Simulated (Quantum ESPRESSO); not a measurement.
# Tc: heat capacity C_V against temperature, fitted and tested on a withheld row

This is not the structure that Tc takes at ambient pressure and room temperature (hexagonal, No. 194); it is a model or a phase of other conditions.

System: Tc, 1 Tc in the cell, space group Fm-3m. Cell as run: a = 2.696, b = 2.696, c = 2.696 Å, angles 60.0, 60.0, 60.0°, 1 atoms. From the study “Tc (Fm-3m): phonons by linear response”.

Method: DFT LDA, scalar-relativistic, plane waves, PseudoDojo norm-conserving pseudopotentials (Quantum ESPRESSO 7.5). Settings shared by all rows: cutoff 97 Ry, 16×16×16 k-mesh, Marzari-Vanderbilt occupations, smearing width 0.02 Ry, 4×4×4 q-mesh, acoustic sum rule “simple”, DOS mesh 20×20×20. These are harmonic frequencies at zero temperature: anharmonic shifts and linewidths and thermal expansion are left out.

Harmonic thermodynamic functions per atom, summed over the density of states scaled to three modes an atom; melting is ignored.

Computed values, one withheld:

```csv
temperature (K),heat capacity C_V (J/mol-atom/K)
0,0.00
50,7.00
100,17.12
200,22.59
300,23.86
400,?
500,24.54
600,24.66
700,24.74
800,24.79
900,24.82
1000,24.84
```

Q: Choose a law, fit it, and give the withheld heat capacity C_V (temperature = 400 K).

**Law.** At high temperature the harmonic heat capacity approaches 3R as C_V = 3R (1 − Θ²/20T² + b/T⁴), a parabola in 1/T², with Θ the second-moment Debye temperature. Only rows above 0.85 × 3R are used. In symbols, C_V = c0 + c1 w + c2 w², w = 10⁴/T², with heat capacity C_V in J/mol-atom/K.

**Fit.** Least squares on 8 rows gives c0 = 24.9417, c1 = -10.0374 and c2 = 2.5283.

```csv
temperature (K),w,computed,fit,computed − fit
200,0.25,22.59,22.590,0.000
300,0.11111,23.86,23.858,0.002
500,0.04,24.54,24.544,-0.004
600,0.027778,24.66,24.665,-0.005
700,0.020408,24.74,24.738,0.002
800,0.015625,24.79,24.785,0.005
900,0.012346,24.82,24.818,0.002
1000,0.01,24.84,24.842,-0.002
```

The intercept, 24.94, stands against 3R = 24.94 J/(mol K). From the linear term, Θ = √(−20 × 10⁴ c1 / c0) = 284 K.

**Prediction.** At temperature = 400 K, w = 0.0625, so the law predicts 24.324 J/mol-atom/K. The computed value is 24.32 J/mol-atom/K, within one unit of its last digit of the prediction. The row lies between fitted rows, so this is an interpolation. The miss is of the size of the rounding of the printed values.

Measured cost of this study's runs, whether or not they are used above (LDA, Tc, 1 atom, k-mesh 16×16×16, cutoff 97 Ry), on shared hosts:

| program | run | q-mesh | hardware | wall time |
| --- | --- | --- | --- | --- |
| Quantum ESPRESSO's pw.x | SCF | – | 4 MPI ranks of Arm Neoverse V1 | 7 s |
| Quantum ESPRESSO's ph.x | phonons by linear response | 4×4×4 | 4 MPI ranks of Arm Neoverse V1 | 47 min |
| Quantum ESPRESSO's matdyn.x | phonon density of states | 4×4×4 | 1 thread of Arm Neoverse V1 | 4.1 s |

Each time is that of one step. Some steps read the files of earlier runs, which need not all be listed here.

[Host names and launcher messages were left out of these logs when they were recorded.]

[Logs are printed without paths, hosts, clocks, repeated set-up lines and the standing remarks that a program may print on its own settings, such as how far it seeks lower states.]

[Hosts, paths, dates, database ids (printed as entryN), source tags and the programs' standing remarks are cut or masked in the printed files.]
